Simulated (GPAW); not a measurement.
## Local fields in the dielectric function of TePb (Fm-3m)

Aim: the dielectric function of TePb (Fm-3m), with and without local fields.

Program: GPAW 26.7.0. Level of theory: PBE and many-body steps on it, plane waves. Results are calculated unless marked as measured.

### 1. The starting structure

Symmetry: Fm-3m, No. 225, cubic system. Conventional cell: a = 6.462 Å, b = 6.462 Å, c = 6.462 Å, α = 90.00°, β = 90.00°, γ = 90.00°. Nearest to Te lie 6 Pb at 3.23 Å. Pb has 6 Te at 3.23 Å nearest. Farther neighbours and most contacts between anions are not listed.

As a file:

```
Te Pb
1.0
     0.00000    3.23100    3.23100
     3.23100    0.00000    3.23100
     3.23100    3.23100    0.00000
Te Pb
1 1
Cartesian
  3.2310 3.2310 3.2310
  0.0000 0.0000 0.0000
```

The cell and positions come from the Crystallography Open Database and are kept as given unless a step says otherwise. Spin-orbit coupling is left out unless a step names it.

### 2. Empty states on the mesh, 8×8×8 mesh, 89 bands

This step: GPAW 26.7.0; DFT, PBE, plane waves, PAW.

The sums over transitions need many empty states on a uniform mesh; this step solves for them.

run.py reads:

```python
import json
import numpy as np
from gpaw.mpi import world
from gpaw import GPAW

calc = GPAW('gs.gpw').fixed_density(kpts={'size': (8, 8, 8), 'gamma': True},
    nbands=103,
    convergence={'bands': 89},
    txt='nscf.txt')
calc.write('full.gpw', mode='all')
res = {}
kpts = calc.get_ibz_k_points()
res['kpts'] = kpts
res['eigenvalues'] = [calc.get_eigenvalues(kpt=k) for k in range(len(kpts))]
res['n_electrons'] = calc.get_number_of_electrons()

if world.rank == 0:
    with open('result.json', 'w') as f:
        json.dump(res, f, default=lambda x: x.tolist())
```

Started as:

```bash
mpirun -n 8 gpaw python run.py
```

Numbers of over 12 decimals in the logs are rounded to 6 here.

The program printed:

```text
Diagonalizing LCAO Hamiltonian
Converting LCAO to pw mode
convergence criteria:
- Maximum integral of absolute [eigenst]ate change: 4e-08 eV^2 / valence electron
maximum number of iterations: 100

SCF iterations
|iter     |     time |      energy | eigst |  dens |
|iter:   1|  |             | +4.10 |       |
|iter:   2|  |             | +2.89 |       |
|iter:   3|  |             | +1.80 |       |
[...]
|iter:  13|  |             | -6.66 |       |
|iter:  14|  |             | -7.20 |       |
|iter:  15|  |             | -7.51c|       |
SCF steps: 15
  __  _  _
 | _ |_)|_||  |
 |__||  | ||/\| - 26.7.0

Input parameters:
  mode=PW(ecut=450.000000),
  convergence={'bands': 89},
  gpts=array([24, 24, 24]),
  kpts=MonkhorstPack(size=(8, 8, 8), gamma=True),
  maxiter=100,
  nbands=103,
  occupations=Occupations(name='fermi-dirac', width=0.001, fixmagmom=False),
  parallel={},
  xc=XC(name='PBE')
# Writing to full.gpw (mode='all')
  [... matrices ...]

timing:  # [seconds]
  Total: 0.089  # ━━━━━━━━━━━━━━━━━━━━━━━━━━━━━━━━━━━━━━━━━━━━━━━━━━━━━━━━━━━
```

Wall time 19 s (8 MPI ranks of Intel Xeon Platinum 8488C (Sapphire Rapids), shared host); peak memory 1.5 GiB.

Numbers from this step:

| Item | Value |
| --- | --- |
| gap | 0.6927 eV |
| k of the valence top | 0.5, 0.5, 0.5 |
| k of the conduction bottom | 0.5, 0.5, 0.5 |
| least direct gap | 0.6927 eV |
| k points computed | 29 |
| lowest point of the top converged band, above the valence top | 54.4265 eV |

On this mesh the gap is 0.693 eV.

### 3. RPA response

The response function is computed on a frequency grid, with local fields up to the given cutoff.

This step: linear response, RPA, on PBE, plane waves, PAW.

run.py reads:

```python
import json
import numpy as np
from gpaw.mpi import world
from gpaw.response.df import DielectricFunction

df = DielectricFunction('full.gpw',
    ecut=50,
    nbands=89,
    eta=0.2,
    frequencies={'type': 'nonlinear', 'domega0': 0.05, 'omega2': 10.0},
    intraband=False,
    txt='df.txt')
res = {'optical': {}, 'eels': []}
for d in 'x':
    y0, y = df.get_dielectric_function(direction=d, xc='RPA', filename=None)
    res['optical'][d] = [y0.real, y0.imag, y.real, y.imag]
res['w'] = df.get_frequencies()
for q_c in [[0.125, 0, 0], [0.25, 0, 0], [0.5, 0, 0], [0.75, 0, 0], [1.25, 0, 0]]:
    res['eels'].append(df.get_eels_spectrum(q_c=q_c, xc='RPA', filename=None))

if world.rank == 0:
    with open('result.json', 'w') as f:
        json.dump(res, f, default=lambda x: x.tolist())
```

Started as:

```bash
mpirun -n 8 gpaw python run.py
```

The program printed:

```text
Using integrator: PointIntegrator
NonLinearFrequencyDescriptor(from 0.000 to 75.623 eV, 367 points)
Nonperiodic BCs:  [False False False]
Using integrator: PointIntegrator
NonLinearFrequencyDescriptor(from 0.000 to 75.623 eV, 367 points)
Nonperiodic BCs:  [False False False]

Calculating chi0 body with:
    Ground state adapter containing:
    Number of spins: 1
    Number of kpoints: 512
    Number of irreducible kpoints: 29
    Number of completely occupied states: 10
    Number of partially occupied states: 10
    Occupied states memory: 2.109375 M / cpu

    Linear response parametrization:
    q_c: [0.0, 0.0, 0.0]
    Number of frequency points: 367
    Planewave cutoff: 50.0
    Number of bands: 89
    Number of planewaves: 59
    Broadening (eta): 0.2
    comm.size: 8
    kncomm.size: 8
    blockcomm.size: 1

    Memory estimate of potentially large arrays:
        chi0_wGG: 19.493515 M / cpu
Integrating chi0 body.

Symmetries of q_c:
    Direct symmetries (Uq -> q): 48
    Indirect symmetries (TUq -> q): 0
In total 48 allowed symmetries.

  [... matrices ...]
29 groups of equivalent kpoints. 94.3359375% reduction.

Integral kind: spectral function

Calculating chi0 optical extensions with:
    Ground state adapter containing:
    Number of spins: 1
    Number of kpoints: 512
    Number of irreducible kpoints: 29
    Number of completely occupied states: 10
    Number of partially occupied states: 10
    Occupied states memory: 2.109375 M / cpu

    Linear response parametrization:
    Number of frequency points: 367
    Planewave cutoff: 50.0
    Number of bands: 89
    Number of planewaves: 59
    Broadening (eta): 0.2
Integrating chi0 head and wings.

Symmetries of q_c:
    Direct symmetries (Uq -> q): 48
    Indirect symmetries (TUq -> q): 0
In total 48 allowed symmetries.

  [... matrices ...]
29 groups of equivalent kpoints. 94.3359375% reduction.

Integral kind: spectral function wings

Calculating chi0 body with:
    Ground state adapter containing:
    Number of spins: 1
    Number of kpoints: 512
    Number of irreducible kpoints: 29
    Number of completely occupied states: 10
    Number of partially occupied states: 10
    Occupied states memory: 2.109375 M / cpu

    Linear response parametrization:
    q_c: [0.125, 0.0, 0.0]
    Number of frequency points: 367
    Planewave cutoff: 50.0
    Number of bands: 89
    Number of planewaves: 59
    Broadening (eta): 0.2
    comm.size: 8
    kncomm.size: 8
    blockcomm.size: 1

    Memory estimate of potentially large arrays:
        chi0_wGG: 19.493515 M / cpu
Integrating chi0 body.

Symmetries of q_c:
    Direct symmetries (Uq -> q): 6
    Indirect symmetries (TUq -> q): 0
In total 6 allowed symmetries.

  [... matrices ...]
120 groups of equivalent kpoints. 76.5625% reduction.

Integral kind: spectral function

[... 4 further calls ...]
```

Wall time 21 s (8 MPI ranks); peak memory 2.5 GiB; 2.7 min of CPU time.

Numbers from this step:

```yaml
eps_at_zero_frequency: 28.40
the_same_without_local_fields: 30.58
```

The static value is 28.40.

The ε₂ has structure finer than the step of the table below, so its rows give means over 2 eV, whole bins alone (the curve runs from 0 to 39.8 eV). Peaks (eV: height): xx, no local fields 2.0: 62.2; xx, local fields 2.0: 58.1.

RPA, broadening 0.2 eV. Table of ε₂ by photon energy; means over each step:

```csv
photon energy (eV),"xx, no local fields","xx, local fields"
2,33.2,31.0
4,5.81,5.80
6,3.92,2.96
8,2.73,2.31
10,1.53,1.26
12,0.779,0.730
14,0.453,0.419
16,0.315,0.342
18,0.372,0.408
20,0.392,0.398
22,0.262,0.291
24,0.157,0.220
26,0.150,0.185
28,0.119,0.138
30,0.116,0.105
32,0.126,0.104
34,0.118,0.104
36,0.137,0.107
38,0.136,0.109
```

Optical limit, local fields. Table of loss function, xx by energy loss; read off at these points:

```csv
energy loss (eV),"loss function, xx"
0.0,0
2.0,0.0171
4.0,0.0631
6.0,0.349
8.0,0.279
10.0,0.585
12.0,1.13
14.0,2.26
14.4,2.89
16.0,1.22
18.0,0.769
18.6,1.08
20.0,0.917
22.0,0.801
24.0,0.585
26.0,0.418
28.0,0.283
30.0,0.182
32.0,0.171
34.0,0.159
36.0,0.149
38.0,0.135
```

RPA, local fields; q along the first reciprocal vector. The -Im 1/eps(q) by energy loss; read off at these points:

```csv
energy loss (eV),q = 0.211 1/A,q = 0.421 1/A,q = 0.842 1/A,q = 1.263 1/A,q = 2.105 1/A
0.00,0,0,0,0,0
2.50,0.0213,0.0222,0.0135,0.0255,0.0222
5.00,0.137,0.0731,0.0858,0.0941,0.0653
7.50,0.395,0.466,0.253,0.175,0.0654
10.00,0.604,0.488,0.483,0.324,0.107
12.50,1.44,1.10,0.598,0.368,0.147
14.20,2.17,1.91,0.831,0.427,0.157
14.60,2.37,1.84,0.881,0.422,0.160
15.00,1.98,1.78,0.881,0.416,0.155
17.50,0.759,0.874,0.970,0.582,0.204
18.60,0.990,1.07,1.17,0.656,0.236
20.00,0.825,1.03,1.53,0.963,0.257
20.40,0.893,1.07,1.62,1.10,0.274
21.00,0.879,1.03,1.40,1.25,0.301
22.50,0.695,0.731,0.911,1.16,0.284
25.00,0.346,0.336,0.415,0.704,0.339
27.50,0.337,0.326,0.350,0.542,0.418
30.00,0.182,0.193,0.235,0.321,0.521
32.50,0.157,0.163,0.181,0.217,0.374
35.00,0.155,0.157,0.16,0.171,0.387
37.50,0.177,0.176,0.166,0.161,0.264
```

### 4. ALDA response

This step: linear response, ALDA, on PBE, plane waves, PAW.

Changes to run.py since step 3:

```diff
@@ -14,7 +14,7 @@
 for d in 'x':
-    y0, y = df.get_dielectric_function(direction=d, xc='RPA', filename=None)
+    y0, y = df.get_dielectric_function(direction=d, xc='ALDA', filename=None)
     res['optical'][d] = [y0.real, y0.imag, y.real, y.imag]
 res['w'] = df.get_frequencies()
-for q_c in [[0.125, 0, 0], [0.25, 0, 0], [0.5, 0, 0], [0.75, 0, 0], [1.25, 0, 0]]:
-    res['eels'].append(df.get_eels_spectrum(q_c=q_c, xc='RPA', filename=None))
+for q_c in [[0.5, 0, 0]]:
+    res['eels'].append(df.get_eels_spectrum(q_c=q_c, xc='ALDA', filename=None))
```

Started as:

```bash
mpirun -n 8 gpaw python run.py
```

The program printed:

```text
Using integrator: PointIntegrator
NonLinearFrequencyDescriptor(from 0.000 to 75.623 eV, 367 points)
Nonperiodic BCs:  [False False False]
Using integrator: PointIntegrator
NonLinearFrequencyDescriptor(from 0.000 to 75.623 eV, 367 points)
Nonperiodic BCs:  [False False False]

Calculating chi0 body with:
    Ground state adapter containing:
    Number of spins: 1
    Number of kpoints: 512
    Number of irreducible kpoints: 29
    Number of completely occupied states: 10
    Number of partially occupied states: 10
    Occupied states memory: 2.109375 M / cpu

    Linear response parametrization:
    q_c: [0.0, 0.0, 0.0]
    Number of frequency points: 367
    Planewave cutoff: 50.0
    Number of bands: 89
    Number of planewaves: 59
    Broadening (eta): 0.2
    comm.size: 8
    kncomm.size: 8
    blockcomm.size: 1

    Memory estimate of potentially large arrays:
        chi0_wGG: 19.493515 M / cpu
Integrating chi0 body.

Symmetries of q_c:
    Direct symmetries (Uq -> q): 48
    Indirect symmetries (TUq -> q): 0
In total 48 allowed symmetries.

  [... matrices ...]
29 groups of equivalent kpoints. 94.3359375% reduction.

Integral kind: spectral function

Calculating chi0 optical extensions with:
    Ground state adapter containing:
    Number of spins: 1
    Number of kpoints: 512
    Number of irreducible kpoints: 29
    Number of completely occupied states: 10
    Number of partially occupied states: 10
    Occupied states memory: 2.109375 M / cpu

    Linear response parametrization:
    Number of frequency points: 367
    Planewave cutoff: 50.0
    Number of bands: 89
    Number of planewaves: 59
    Broadening (eta): 0.2
Integrating chi0 head and wings.

Symmetries of q_c:
    Direct symmetries (Uq -> q): 48
    Indirect symmetries (TUq -> q): 0
[...]
(0,0)   1.00000000  0.99999928  yes
      (1,-1)  0.00000000  0.00000000  yes
      (1,0)   0.00000000  0.00000000  yes
[...]
In total: 1.000000 of the surface norm square is covered on average
      In total: 1.000000 of the surface norm square could be covered on average

    RSHE of atom 1
      (l,m)   max weight  avg weight  included
[...]
In total: 1.000000 of the surface norm square is covered on average
      In total: 1.000000 of the surface norm square could be covered on average

  [... matrices ...]

Calculating chi0 body with:
    Ground state adapter containing:
    Number of spins: 1
    Number of kpoints: 512
    Number of irreducible kpoints: 29
    Number of completely occupied states: 10
    Number of partially occupied states: 10
    Occupied states memory: 2.109375 M / cpu

    Linear response parametrization:
    q_c: [0.5, 0.0, 0.0]
    Number of frequency points: 367
    Planewave cutoff: 50.0
    Number of bands: 89
    Number of planewaves: 52
    Broadening (eta): 0.2
    comm.size: 8
    kncomm.size: 8
    blockcomm.size: 1

    Memory estimate of potentially large arrays:
        chi0_wGG: 15.142333984375 M / cpu
Integrating chi0 body.

Symmetries of q_c:
    Direct symmetries (Uq -> q): 12
    Indirect symmetries (TUq -> q): 0
In total 12 allowed symmetries.

  [... matrices ...]
65 groups of equivalent kpoints. 87.3046875% reduction.

Integral kind: spectral function

Calculating ALDA kernel
Calculating f(G)
    Calculating PAW corrections

    RSHE of atom 0
      (l,m)   max weight  avg weight  included
[...]
[... further lines of this kind ...]
      In total: 1.000000 of the surface norm square is covered on average
      In total: 1.000000 of the surface norm square could be covered on average

    RSHE of atom 1
      (l,m)   max weight  avg weight  included
[...]
(4,-2)  0.00000000  0.00000000  yes
      (4,-1)  0.00000000  0.00000000  yes
      In total: 1.000000 of the surface norm square is covered on average
      In total: 1.000000 of the surface norm square could be covered on average
```

Elapsed: 10 s, on 8 MPI ranks; peak memory 2.4 GiB; 80 s of CPU time.

This step gave:

```
ε at zero frequency           : 29.44
the same without local fields : 30.58
```

The static value is 29.44.

### 5. RPA response, local-field cutoff (8×8×8 mesh, 89 bands, screening to 5 eV, broadening 0.2 eV)

This step: linear response, RPA, on PBE, plane waves, PAW.

Changes to run.py since step 4:

```diff
@@ -6,3 +6,3 @@
 df = DielectricFunction('full.gpw',
-    ecut=50,
+    ecut=5,
     nbands=89,
@@ -14,3 +14,3 @@
 for d in 'x':
-    y0, y = df.get_dielectric_function(direction=d, xc='ALDA', filename=None)
+    y0, y = df.get_dielectric_function(direction=d, xc='RPA', filename=None)
     res['optical'][d] = [y0.real, y0.imag, y.real, y.imag]
@@ -18,3 +18,3 @@
 for q_c in [[0.5, 0, 0]]:
-    res['eels'].append(df.get_eels_spectrum(q_c=q_c, xc='ALDA', filename=None))
+    res['eels'].append(df.get_eels_spectrum(q_c=q_c, xc='RPA', filename=None))
```

Started as:

```bash
mpirun -n 8 gpaw python run.py
```

The program printed:

```text
Using integrator: PointIntegrator
NonLinearFrequencyDescriptor(from 0.000 to 75.623 eV, 367 points)
Nonperiodic BCs:  [False False False]
Using integrator: PointIntegrator
NonLinearFrequencyDescriptor(from 0.000 to 75.623 eV, 367 points)
Nonperiodic BCs:  [False False False]

Calculating chi0 body with:
    Ground state adapter containing:
    Number of spins: 1
    Number of kpoints: 512
    Number of irreducible kpoints: 29
    Number of completely occupied states: 10
    Number of partially occupied states: 10
    Occupied states memory: 2.109375 M / cpu

    Linear response parametrization:
    q_c: [0.0, 0.0, 0.0]
    Number of frequency points: 367
    Planewave cutoff: 5.0
    Number of bands: 89
    Number of planewaves: 1
    Broadening (eta): 0.2
    comm.size: 8
    kncomm.size: 8
    blockcomm.size: 1

    Memory estimate of potentially large arrays:
        chi0_wGG: 0.00559998 M / cpu
Integrating chi0 body.

Symmetries of q_c:
    Direct symmetries (Uq -> q): 48
    Indirect symmetries (TUq -> q): 0
In total 48 allowed symmetries.

  [... matrices ...]
29 groups of equivalent kpoints. 94.3359375% reduction.

Integral kind: spectral function

Calculating chi0 optical extensions with:
    Ground state adapter containing:
    Number of spins: 1
    Number of kpoints: 512
    Number of irreducible kpoints: 29
    Number of completely occupied states: 10
    Number of partially occupied states: 10
    Occupied states memory: 2.109375 M / cpu

    Linear response parametrization:
    Number of frequency points: 367
    Planewave cutoff: 5.0
    Number of bands: 89
    Number of planewaves: 1
    Broadening (eta): 0.2
Integrating chi0 head and wings.

Symmetries of q_c:
    Direct symmetries (Uq -> q): 48
    Indirect symmetries (TUq -> q): 0
In total 48 allowed symmetries.

  [... matrices ...]
29 groups of equivalent kpoints. 94.3359375% reduction.

Integral kind: spectral function wings

Calculating chi0 body with:
    Ground state adapter containing:
    Number of spins: 1
    Number of kpoints: 512
    Number of irreducible kpoints: 29
    Number of completely occupied states: 10
    Number of partially occupied states: 10
    Occupied states memory: 2.109375 M / cpu

    Linear response parametrization:
    q_c: [0.5, 0.0, 0.0]
    Number of frequency points: 367
    Planewave cutoff: 5.0
    Number of bands: 89
    Number of planewaves: 2
    Broadening (eta): 0.2
    comm.size: 8
    kncomm.size: 8
    blockcomm.size: 1

    Memory estimate of potentially large arrays:
        chi0_wGG: 0.022400 M / cpu
Integrating chi0 body.

Symmetries of q_c:
    Direct symmetries (Uq -> q): 12
    Indirect symmetries (TUq -> q): 0
In total 12 allowed symmetries.

  [... matrices ...]
65 groups of equivalent kpoints. 87.3046875% reduction.

Integral kind: spectral function
```

Elapsed: 8.3 s, on 8 MPI ranks; peak memory 2.1 GiB.

This step gave:

* ε at zero frequency: 30.58
* the same without local fields: 30.58

The static value is 30.58.

[end of part 1 of 2]

[Paths, hosts, dates, memory and timing lines, banners, echoed tables and standing remarks are left out of the program output.]

[Logs are printed without paths, hosts, clocks, repeated set-up lines and the standing remarks that a program may print on its own settings, such as how far it seeks lower states.]

[Runs of the session that timed out or met a known fault of the program may be left out.]

[Hosts, paths, dates, database ids (printed as entryN), source tags and the programs' standing remarks are cut or masked in the printed files.]
